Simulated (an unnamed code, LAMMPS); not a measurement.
## How settings change the result for liquid mixture of pyridine and H2O at 300 K (123 atoms)

One fixed geometry of liquid mixture of pyridine and H2O at 300 K (123 atoms) is solved on a ladder of settings. A setting counts as converged where the r.m.s. difference of forces stays under 1 % of the r.m.s. force.

Main program and level: unnamed code; Kohn-Sham DFT, PBE+D3(BJ), PAW (set soft_2), plane waves.

## (1) Set-up

The cell holds 123 atoms: 15 C, 3 N, 75 H and 30 O. Its edges and angles: a = 10.912 Å, b = 10.912 Å, c = 10.912 Å, α = 90.0°, β = 90.0°, γ = 90.0°. 3 pyridine, 30 H2O placed at random, at 0.994 g/cm³; overlaps pushed apart, then 10 ps at 450 K with MMFF94 bonds, angles, torsions, charges and radii (Halgren, J. Comput. Chem. 17, 490 (1996)) in harmonic and 12-6 forms; SPC/E water (Berendsen, Grigera and Straatsma, J. Phys. Chem. 91, 6269 (1987)). Snapshot after 20 ps at 300 K and fixed volume.

Limits known from the start: The network of contacts between molecules at the start is that of the classical potential that made the cell, and needn't be the one that DFT or experiment would give. The density was typed from a rule of thumb and may lie off the real one at this temperature. Only the Γ point is sampled, in a cell whose shortest periodic width is 11 Å.

## (2) How the cell was made

A classical potential supplies the starting structure, since it reaches far longer times than DFT.

This step: classical MD, MMFF94 bonds, angles, torsions, charges and radii (Halgren, J. Comput. Chem. 17, 490 (1996)) in harmonic and 12-6 forms; SPC/E water (Berendsen, Grigera and Straatsma, J. Phys. Chem. 91, 6269 (1987)) (LAMMPS 22 Jul 2025 - Update 4).

Contents of in.lmp:

```
# liquid mixture of pyridine and H2O
units real
atom_style full
boundary p p p
bond_style harmonic
angle_style harmonic
dihedral_style opls
improper_style harmonic
special_bonds lj 0 0 0.5 coul 0 0 0.75
read_data data.lmp
neigh_modify delay 0 every 1 check yes one 4000
comm_modify cutoff 12.0
timestep 0.5
thermo_style custom step time temp pe press density
thermo_modify norm yes
# push overlapping molecules apart
pair_style soft 2.6
pair_coeff * * 0.0
variable a equal ramp(1,60)
fix ad all adapt 1 pair soft a * * v_a
velocity all create 450 222463 mom yes dist gaussian
fix lim all nve/limit 0.03
fix lan all langevin 450 450 50 222464 zero yes
thermo 1000
run 3000 post no
unfix ad
pair_style lj/cut/coul/long 9.0
pair_modify mix arithmetic tail yes
pair_coeff 1 1 0.0678 3.5860   # C
pair_coeff 2 2 0.0721 3.1950   # N
pair_coeff 3 3 0.0216 2.5400   # H
pair_coeff 4 4 0.1553 3.1660   # O
pair_coeff 5 5 0.0000 1.0000   # H
kspace_style pppm 1.0e-4
# [... 18 lines left out ...]
compute msd all msd com yes
thermo 5000
fix md all nvt temp 300 300 100
run 20000 post no
print "== T300: mean square displacement over the hold $(c_msd[4]:%.2f) A^2"
unfix md
uncompute msd
write_dump all custom T300.dump id type xs ys zs modify sort id
```

Started as:

```console
> lmp -in in.lmp -log none -nocite
```

Numbers of over 12 decimals in the logs are rounded to 6 here.

What it wrote:

```text
LAMMPS (22 Jul 2025 - Update 4)
Reading data file ...
  orthogonal box = (0 0 0) to (10.91194 10.91194 10.91194)
  123 atoms
  orthogonal box = (0 0 0) to (10.91194 10.91194 10.91194)
  93 bonds
  78 angles
  60 dihedrals
  15 impropers
   Step          Time           Temp          PotEng         Press         Density
         0   0              450            0.18687659     2632.6806      0.99400031
      1000   500            433.3082       0.93069466     27779.523      0.99400031
      2000   1000           446.60661      0.85236402     24369.274      0.99400031
      3000   1500           453.2049       0.96969431     30414.292      0.99400031
[... 30 lines left out ...]
   Step          Time           Temp          PotEng         Press         Density
[... 4 lines left out ...]
   Step          Time           Temp          PotEng         Press         Density
[... 2 lines left out ...]
     25000   24000          315.45823     -2.5102976     -405.50079      0.99400031
     30000   29000          275.02098     -2.653922      -875.50072      0.99400031
     35000   34000          299.84345     -2.7259605     -941.03705      0.99400031
     37000   36000          267.04366     -2.6821318     -1312.8675      0.99400031
== T300: mean square displacement over the hold 11.01 A^2
```

The input also reads data.lmp (atoms, bonds and types; not printed here).

## (3) Plane-wave single point

The first run fixes the reference, at a cutoff of 420 eV.

Contents of input.yaml:

```yaml
crystal:
  lattice:
    - [10.91194, 0.0, 0.0]
    - [0.0, 10.91194, 0.0]
    - [0.0, 0.0, 10.91194]
  atoms:
    - { symbol: C, position: [0.30689, 0.5055, 0.237] }
    - { symbol: C, position: [0.3094, 0.4485, 0.35088] }
    - { symbol: C, position: [0.27835, 0.32299, 0.35357] }
    - { symbol: "N", position: [0.25515, 0.25438, 0.25673] }
    - { symbol: C, position: [0.26423, 0.31276, 0.14351] }
    - { symbol: C, position: [0.28298, 0.43468, 0.13328] }
    - { symbol: H, position: [0.30588, 0.60366, 0.22985] }
    - { symbol: H, position: [0.34844, 0.49261, 0.43349] }
    - { symbol: H, position: [0.29068, 0.26433, 0.43172] }
    - { symbol: H, position: [0.25074, 0.25267, 0.05816] }
    - { symbol: H, position: [0.27947, 0.47392, 0.0412] }
    - { symbol: C, position: [0.98506, 0.41676, 0.5674] }
    - { symbol: C, position: [0.04785, 0.52447, 0.54383] }
    - { symbol: C, position: [0.13768, 0.56199, 0.62882] }
    - { symbol: "N", position: [0.17879, 0.49164, 0.71526] }
    - { symbol: C, position: [0.12395, 0.38292, 0.7272] }
    - { symbol: C, position: [0.0236, 0.34868, 0.66572] }
    - { symbol: H, position: [0.91064, 0.39424, 0.51393] }
    - { symbol: H, position: [0.01074, 0.58453, 0.47129] }
    - { symbol: H, position: [0.18157, 0.65003, 0.62654] }
    - { symbol: H, position: [0.16838, 0.31671, 0.78494] }
    - { symbol: H, position: [0.98214, 0.25831, 0.68408] }
    - { symbol: C, position: [0.23563, 0.78162, 0.94597] }
    - { symbol: C, position: [0.11617, 0.76792, 0.89977] }
    - { symbol: C, position: [0.05817, 0.87701, 0.86756] }
    - { symbol: "N", position: [0.10529, 0.99136, 0.89127] }
    - { symbol: C, position: [0.22303, 0.99939, 0.94646] }
    - { symbol: C, position: [0.28887, 0.89502, 0.967] }
    - { symbol: H, position: [0.2785, 0.70106, 0.96131] }
    - { symbol: H, position: [0.07998, 0.6793, 0.872] }
    - { symbol: H, position: [0.97245, 0.87283, 0.8152] }
    - { symbol: H, position: [0.26273, 0.08838, 0.95673] }
    [... 85 atom lines left out ...]
    - { symbol: O, position: [0.36739, 0.03949, 0.23114] }
    - { symbol: H, position: [0.32447, 0.11797, 0.25106] }
    - { symbol: H, position: [0.44092, 0.05717, 0.17938] }
    - { symbol: O, position: [0.79372, 0.74476, 0.67282] }
    - { symbol: H, position: [0.85249, 0.73242, 0.60359] }
    - { symbol: H, position: [0.78134, 0.83448, 0.68675] }
kpoints:
  mp_grid: { grid: [1, 1, 1] }
hamiltonian:
  xc: pbe
  dispersion: d3bj
scf:
  occupations: { method: fermi_dirac, width: 0.025 }
output:
  forces: true
  stress: true
  populations: intrinsic
  dos:
    method: { smearing: { sigma: 0.08 } }
    de: 0.1
    projected: { site_lists: { C: [C], H: [H], "N": ["N"], O: [O] } }
  eigenvalues: true
  write_density: true
  write_potential: true
  volumetric_format: npy
  elf: true
```

Started as:

```console
> dft run input.yaml --threads 4 --pin off --max-ram 8192MiB --backend cpu --events-out ev --progress --plain --runs-dir out
```

What it wrote:

```text
Engine: dft, aarch64-unknown-linux-gnu
Pseudopotentials: kind: paw
Pseudopotential: C, paw, valence charge 4, recommended cutoff 420 eV (normal), C.paw
Pseudopotential: N, paw, valence charge 5, recommended cutoff 420 eV (normal), N.paw
Pseudopotential: H, paw, valence charge 1, recommended cutoff 420 eV (normal), H.paw
Pseudopotential: O, paw, valence charge 6, recommended cutoff 420 eV (normal), O.paw
[... 5 lines on functional and potentials left out ...]
Crystal: 123 atoms, lattice volume = 1299.289 Å³
Basis set: ecut = 420 eV, 25413 PW (Γ), exchange–correlation on 150×150×150 points (8 copies of the dense FFT grid, shifted against one another)
Bands: 288, of which v1, the nominal top of the filled ones, is band 165 counted from 1 (164 counted from 0)
Symmetry: 1 space group operations
Space group: P1 (ITA 1), of the structure as read, at distance tolerance 1.1e-4 Å
k-points: 1
[... 9 lines on functional and potentials left out ...]
Initial density: superposition of atomic densities (neutral atoms: chi_scale 0, normalization atom), corrected by the library's trained network
Initial wavefunctions: pseudopotential atomic-orbital guess
Functional: x = pbe(κ = 0.804, μ = 0.219515), c = pbe(β = 0.066725)
SCF iter   1: F=—  HF=-23145.499623 eV  |F-HF|=—  |Δ(HF+E_count)|=         —  Δρ=3.62e-3  dr2=2.86e-1  ethr=1.77e-3  ⟨swp⟩=6.0  Hψ=1296  notcnv=0  defer=32
preconditioner: auto → Resta (q_TF=auto, 2.171 Å⁻¹)  ε∞=2.2  [insulator: Δε(μ)=3.770 eV  Ē_g=16.896 eV  σ=0.025 eV  W_gap=1.00  n_scr=250 (ndim 8)  ℏωp=18.7 eV  f_vac=0.266  D(μ)=0.00/eV (n_scr^D=0)  ε∞_Penn≈2.2]
SCF iter   2: F=—  HF=-23145.423965 eV  |F-HF|=—  |Δ(HF+E_count)|=   7.57e-2  Δρ=1.66e-3  dr2=4.26e-2  ethr=8.66e-5  ⟨swp⟩=2.0  Hψ=465  notcnv=0  defer=116
SCF iter   3: F=—  HF=-23145.407158 eV  |F-HF|=—  |Δ(HF+E_count)|=   1.68e-2  Δρ=7.44e-4  dr2=1.23e-2  ethr=1.29e-5  ⟨swp⟩=2.0  Hψ=311  notcnv=0  defer=116
SCF iter   4: F=—  HF=-23145.403499 eV  |F-HF|=—  |Δ(HF+E_count)|=   3.66e-3  Δρ=3.33e-4  dr2=1.82e-3  ethr=3.72e-6  ⟨swp⟩=2.0  Hψ=309  notcnv=0  defer=116
SCF iter   5: F=—  HF=-23145.403231 eV  |F-HF|=—  |Δ(HF+E_count)|=   2.69e-4  Δρ=1.53e-4  dr2=3.31e-4  ethr=5.52e-7  ⟨swp⟩=2.0  Hψ=320  notcnv=0  defer=116
SCF iter   6: F=—  HF=-23145.403191 eV  |F-HF|=—  |Δ(HF+E_count)|=   3.94e-5  Δρ=4.59e-5  dr2=3.36e-5  ethr=1.00e-7  ⟨swp⟩=2.0  Hψ=304  notcnv=0  defer=116
SCF iter   7: F=—  HF=-23145.401681 eV  |F-HF|=—  |Δ(HF+E_count)|=   1.51e-3  Δρ=1.73e-5  dr2=4.15e-6  ethr=1.02e-8  ⟨swp⟩=2.0  Hψ=422  notcnv=0  defer=116
SCF iter   8: F=—  HF=-23145.401682 eV  |F-HF|=—  |Δ(HF+E_count)|=   8.11e-7  Δρ=6.20e-6  dr2=4.96e-7  ethr=1.26e-9  ⟨swp⟩=2.0  Hψ=312  notcnv=0  defer=116
SCF iter   9: F=-23145.401682 eV  HF=-23145.401682 eV  |F-HF|=1.79e-9  |Δ(HF+E_count)|=   1.75e-7  Δρ=2.44e-6  dr2=7.72e-8  ethr=3.03e-11  ⟨swp⟩=19.0  Hψ=2579  notcnv=0
SCF 1 converged in 9 iterations: F = -23145.401682 eV  dr2 = 7.72e-8
  greatest PAW one-centre occupation: 0.863 electrons in one spin orbital (limit 2), on the O atom at site 111 (counted from 0), in its partial waves of l = 0
WARN: The input density's exchange-correlation potential varies sharply where the density is thin. Do not read a vacuum level from v_tot or v_xc, or from such a field of the output density. On a cell that repeats whose density bears no net charge and no dipole along the vacuum's axis use v_es (v_loc + v_h of the components); [...]
SCF converged after 9 iterations
Free energy (F): -23145.401682 eV
Harris-Foulkes:  -23145.401682 eV  (|F-HF|=1.79e-9)
Internal energy: -23145.401682 eV  (E = F + TS)
E sigma→0 (E₀):  -23145.401682 eV
Fermi energy:    -0.247117 eV
--- Per-component energies (eV) ---
  E_band       = -2992.796792
  E_kinetic    = 8013.110639
  E_local      = -24751.216525  (includes V_loc(G=0)·N_el)
  E_nonlocal   = 2122.192725
  E_hartree    = 8843.512437
  E_xc         = -3751.119923
  E_vxc        = -4763.762432  (∫ρ·V_xc dr)
  E_paw        = -6671.424090  (= ΣΔE_a)
  E_vpaw       = -1300.137143  (= ΣTr[D̂ρ^β])
  E_aug_tail   = -0.014758  (compensation charges beyond the density's cutoff)
  E_ewald      = -6945.517335
  E_disp       = -4.924852  (pairwise vdW)
  E_smearing   = -0.000000  (= −TS)
  E_closure    = -0.000000  (closes the sum)
  Σ components = -23145.401682   (vs F -23145.401682, Δ=0.00e0)
--- Forces (eV/Å), atoms counted from 1 ---
  atom   1  C     -0.88184610    -0.13732157     0.30830039
  atom   2  C      0.52206272    -0.61462782     0.25307918
  atom   3  C      1.24340557     0.40213546     0.55148462
  atom   4  N      0.08937589     1.05506324    -2.64343926
  atom   5  C     -0.93963191    -2.82871073     0.00882058
  atom   6  C      0.11760996     1.16285906    -0.69588377
  atom   7  H      0.60885550     0.60073386    -0.02343551
  atom   8  H     -0.67394529    -0.03564998    -0.40244774
  atom   9  H     -0.29441245     0.22992295     1.11623376
  atom  10  H      0.16466338     0.89339934     1.43976165
  atom  11  H      0.09469569     0.15717946     0.15586185
  atom  12  C      1.39496409     1.34018532     0.69676308
  atom  13  C     -0.68231603     1.09962799     0.09478491
  atom  14  C     -0.79102487     1.08093055    -1.90758500
[...]
atom 122  H     -0.66923513     0.57290833     0.80677838
  atom 123  H      0.69432329    -0.10118264    -0.70184389
  max |Σ_I F_I| component: 7.81e-5 eV/Å
--- Stress (GPa, compression-positive) ---
       -1.629483      -0.453320      -0.002756
       -0.453319      -0.710231      -0.447777
       -0.002757      -0.447778      -1.738795
  P = ⅓ Tr σ = -1.3595 GPa (-13.595 kbar)
--- Band table (eV) ---
  k-point 0: bands = ["-21.4504", "-21.2797", "-21.2007", "-21.0219", [... 272 levels ...], "10.6121", "10.6307", "10.7612", "10.7684", "10.8076", "10.8945", "10.9289", "10.9553", "11.0005", "11.0502", "11.1235", "11.1541"]
--- intrinsic populations: 123 sites ---
  site symbol       q [e]
     0      C      4.1385
     1      C      4.1866
     2      C      4.0448
[...]
122      H      0.6316
  spilling = -0.000000 (of n_electrons = 330.000000)
```

It took 14 s on 4 threads of Arm Neoverse V2, shared host; peak memory 1.4 GiB.

In the SCF lines HF is the Harris–Foulkes energy and dr2 the Hartree energy of the density residual, in eV; the loop may stop once dr2 is under the threshold and the program's other checks hold. Hψ counts applications of the Hamiltonian.

The program notes that the exchange-correlation potential is rough where the density is thin.

The run gave:

```yaml
free_energy: -23145.4017 eV
free_energy_per_atom: -188.1740 eV/atom
scf_cycles: 9
pressure: -1.36 GPa
r_m_s_force_component: 0.6873 eV/Å
longest_force: 3.514 eV/Å
fermi_energy: -0.2471 eV
spacing_of_highest_filled_and_lowest_empty_level: 3.54 eV
```

The r.m.s. force component of 0.69 eV/Å and the pressure of -1.4 GPa set the scale for the differences below.

## (4) Spin polarised

Spin is switched on, but no starting moments are typed.

input.yaml, the sections that differ from step 3:

```yaml
scf:
  occupations: { method: fermi_dirac, width: 0.025 }
  lower_state_search: "off"
output:
  forces: true
  stress: true
  populations: true
  dos:
    method: { smearing: { sigma: 0.1 } }
    de: 0.1
    projected: { site_lists: { C: [C], H: [H], "N": ["N"], O: [O] } }
  eigenvalues: true
magnetization:
  spin_polarized: true
# crystal, kpoints, hamiltonian: as in step 3
```

What it wrote:

```text
[...]
Crystal: 123 atoms, lattice volume = 1299.289 Å³
Basis set: ecut = 420 eV, 25413 PW (Γ), exchange–correlation on 150×150×150 points (8 copies of the dense FFT grid, shifted against one another)
Bands: 288, of which v1, the nominal top of the filled ones, is band 165 counted from 1 (164 counted from 0)
Symmetry: 1 space group operations
[...]
k-points: 1
[...]
SCF iter   1: F=—  HF=-23192.775957 eV  |F-HF|=—  |Δ(HF+E_count)|=         —  Δρ=5.32e-2 (↑5.32e-2 ↓5.32e-2)  dr2=1.44e2  dr2_m=0.00e0  M=0.000 μB ∫|m|=0.000 μB  β_m=0.30  ethr=3.10e-3  ⟨swp⟩=6.0  Hψ=1275  notcnv=0  defer=18
[...]
spin=Collinear: Resta preconditioning applied to the charge; magnetization (m = ρ↑ − ρ↓) channel mixes plain (no charge-response kernel on spin).
SCF iter   2: F=—  HF=-23159.005347 eV  |F-HF|=—  |Δ(HF+E_count)|=    3.38e1  Δρ=3.01e-2 (↑3.01e-2 ↓3.01e-2)  dr2=4.26e1  dr2_m=0.00e0  M=0.000 μB ∫|m|=0.000 μB  β_m=0.45  ethr=3.10e-3  ⟨swp⟩=3.0  Hψ=507  notcnv=0  defer=117
SCF iter   3: F=—  HF=-23146.085369 eV  |F-HF|=—  |Δ(HF+E_count)|=    1.29e1  Δρ=1.00e-2 (↑1.00e-2 ↓1.00e-2)  dr2=3.37e0  dr2_m=0.00e0  M=0.000 μB ∫|m|=0.000 μB  β_m=0.55  ethr=3.10e-3  ⟨swp⟩=4.0  Hψ=431  notcnv=0  defer=117
[...]
SCF iter  11: F=—  HF=-23145.401682 eV  |F-HF|=—  |Δ(HF+E_count)|=   4.04e-7  Δρ=1.77e-6 (↑1.77e-6 ↓1.77e-6)  dr2=1.56e-7  dr2_m=0.00e0  M=0.000 μB ∫|m|=0.000 μB  β_m=0.73  ethr=1.11e-9  ⟨swp⟩=2.0  Hψ=320  notcnv=0  defer=116
SCF iter  12: F=-23145.401682 eV  HF=-23145.401682 eV  |F-HF|=5.20e-10  |Δ(HF+E_count)|=   1.02e-7  Δρ=7.09e-7 (↑7.09e-7 ↓7.09e-7)  dr2=2.57e-8  dr2_m=0.00e0  M=0.000 μB ∫|m|=0.000 μB  ethr=3.03e-11  ⟨swp⟩=18.0  Hψ=2092  notcnv=0
SCF 1 converged in 12 iterations: F = -23145.401682 eV  dr2 = 2.57e-8
[...]
SCF converged after 12 iterations
Magnetization: 0.0000 μB (165.0000 up, 165.0000 down)
Absolute magnetization: 0.0000 μB (∫|ρ↑−ρ↓|)
[...]
Per-site moments (μB) at R_I (Å): [(0.0, 0.443029), (0.0, 0.456691), (0.0, 0.443325), (0.0, 0.544318), (0.0, 0.473745), (0.0, 0.450811), (0.0, 0.443029), (0.0, 0.456691), [...]
Free energy (F): -23145.401682 eV
[...]
Internal energy: -23145.401682 eV  (E = F + TS)
E sigma→0 (E₀):  -23145.401682 eV
Fermi energy:    -0.247093 eV
[...]
Σ components = -23145.401682   (vs F -23145.401682, Δ=0.00e0)
--- Forces (eV/Å), atoms counted from 1 ---
  atom   1  C     -0.88185496    -0.13735601     0.30826720
  atom   2  C      0.52206829    -0.61463105     0.25308324
  atom   3  C      1.24339924     0.40210687     0.55142099
  atom   4  N      0.08938931     1.05514816    -2.64345269
[...]
atom 123  H      0.69431784    -0.10118397    -0.70184246
  max |Σ_I F_I| component: 4.79e-5 eV/Å
--- Stress (GPa, compression-positive) ---
       -1.629511      -0.453320      -0.002764
       -0.453319      -0.710275      -0.447777
       -0.002765      -0.447778      -1.738829
  P = ⅓ Tr σ = -1.3595 GPa (-13.595 kbar)
--- Band table (eV) ---
[...]
--- Löwdin populations: 123 sites ---
  site symbol       q [e]    m [muB]
     0      C      4.0755     0.0000
     1      C      4.1285     0.0000
     2      C      3.9840     0.0000
[...]
122      H      0.6245     0.0000
  spilling = 0.012045 (of n_electrons = 330.000000)
```

The job ended after 15 s (4 threads; peak memory 1.6 GiB).

The program notes that spin was on with no starting moments.

Keys that differ from the reference: magnetization.spin_polarized = true and scf.lower_state_search = "off".

Forces differ from the reference by 0.023 meV/Å r.m.s., 0.0034 % of their size. The run ended on the unpolarised solution; from a start without moments that doesn't show that none is preferred.

Read from the output:

| Quantity | Value |
| --- | --- |
| free energy | -23145.4017 eV |
| free energy per atom | -188.1740 eV/atom |
| SCF cycles | 12 |
| pressure | -1.36 GPa |
| r.m.s. force component | 0.6873 eV/Å |
| longest force | 3.514 eV/Å |
| Fermi energy | -0.2471 eV |
| gap (highest filled to lowest empty level) | 3.54 eV |
| spilling of the projection | 0.01205 |

Length of the force by element:

```
element  coordination  atoms  mean length of the force (eV/Å)  spread  least  most
      C           all     15                             1.83   0.825  0.821  3.13
      H           all     75                            0.939   0.467  0.241  3.51
      N           all      3                             2.16   0.489   1.75  2.85
      O           all     30                            0.680   0.300  0.169  1.45
```

Löwdin charges by element (they lack the spilled electrons, 0.032 e an atom on average):

```
element  coordination  atoms  mean charge (e)  spread   least    most
      C           all     15          -0.0619  0.0673  -0.150  0.0307
      H           all     75            0.354  0.0696   0.189   0.413
      N           all      3           -0.216  0.0191  -0.243  -0.202
      O           all     30             -0.7  0.0227  -0.745  -0.660
```

Density of states as counts of states in windows of 1 eV (from the Fermi level), total and the larger projections:

```csv
from (eV),to (eV),total up,total down,O p,H s,C p,N p,C s
-18,-17,0.0,0.0,0.0,0.0,0.0,0.0,0.0
-17,-16,1.1,1.1,0.0,0.2,0.5,0.0,1.2
-16,-15,2.7,2.7,0.0,0.5,1.2,0.2,3.1
-15,-14,2.2,2.2,0.0,0.5,0.7,0.5,2.8
-14,-12,0.0,0.0,0.0,0.0,0.0,0.0,0.0
-12,-11,6.0,6.0,0.0,1.5,5.1,1.2,3.6
-11,-10,0.0,0.0,0.0,0.0,0.0,0.0,0.0
-10,-9,6.4,6.4,6.3,3.6,2.1,0.3,0.2
-9,-8,19.9,19.9,25.5,11.4,1.8,0.3,0.2
-8,-7,11.7,11.7,9.1,5.5,6.5,1.1,0.8
-7,-6,7.4,7.4,3.3,2.7,6.8,1.0,0.3
-6,-5,13.8,13.8,15.0,3.2,5.5,1.4,0.1
-5,-4,15.9,15.9,21.2,3.3,4.2,0.6,0.0
-4,-3,15.0,15.0,23.3,0.5,3.8,1.4,0.0
-3,-2,26.0,26.0,41.4,0.6,6.3,2.7,0.1
-2,-1,3.8,3.8,5.5,0.1,1.0,0.7,0.0
-1,1,0.0,0.0,0.0,0.0,0.0,0.0,0.0
1,2,2.0,2.0,0.1,0.1,2.8,0.9,0.0
2,3,4.8,4.8,0.1,1.4,6.6,0.5,0.1
3,4,1.4,1.4,0.2,1.4,0.4,0.0,0.0
4,5,5.8,5.8,0.7,6.3,0.4,0.0,0.4
```

Between -22 and -18 eV lie 66 more states.

The levels nearest the highest filled one (over half full), pooled over k-points and spins:

```
level less the highest filled one (eV)  occupation
                               -0.0945           1
                               -0.0945           1
                                -0.073           1
                                -0.073           1
                                     0           1
                                     0           1
                                  3.54           0
                                  3.54           0
                                  3.63           0
                                  3.63           0
                                  4.24           0
                                  4.24           0
```

(Part 1 of 3 ends here.)

[Logs are printed without paths, hosts, clocks, repeated set-up lines and the standing remarks that a program may print on its own settings, such as how far it seeks lower states.]

[Hosts, paths, dates, database ids (printed as entryN), source tags and the programs' standing remarks are cut or masked in the printed files.]

[The MMFF94 radii named for the starting cell were scaled by 0.96; in molecules described by MMFF94, hydrogen bound to N, O or S took a small fixed 12-6 site in their place.]
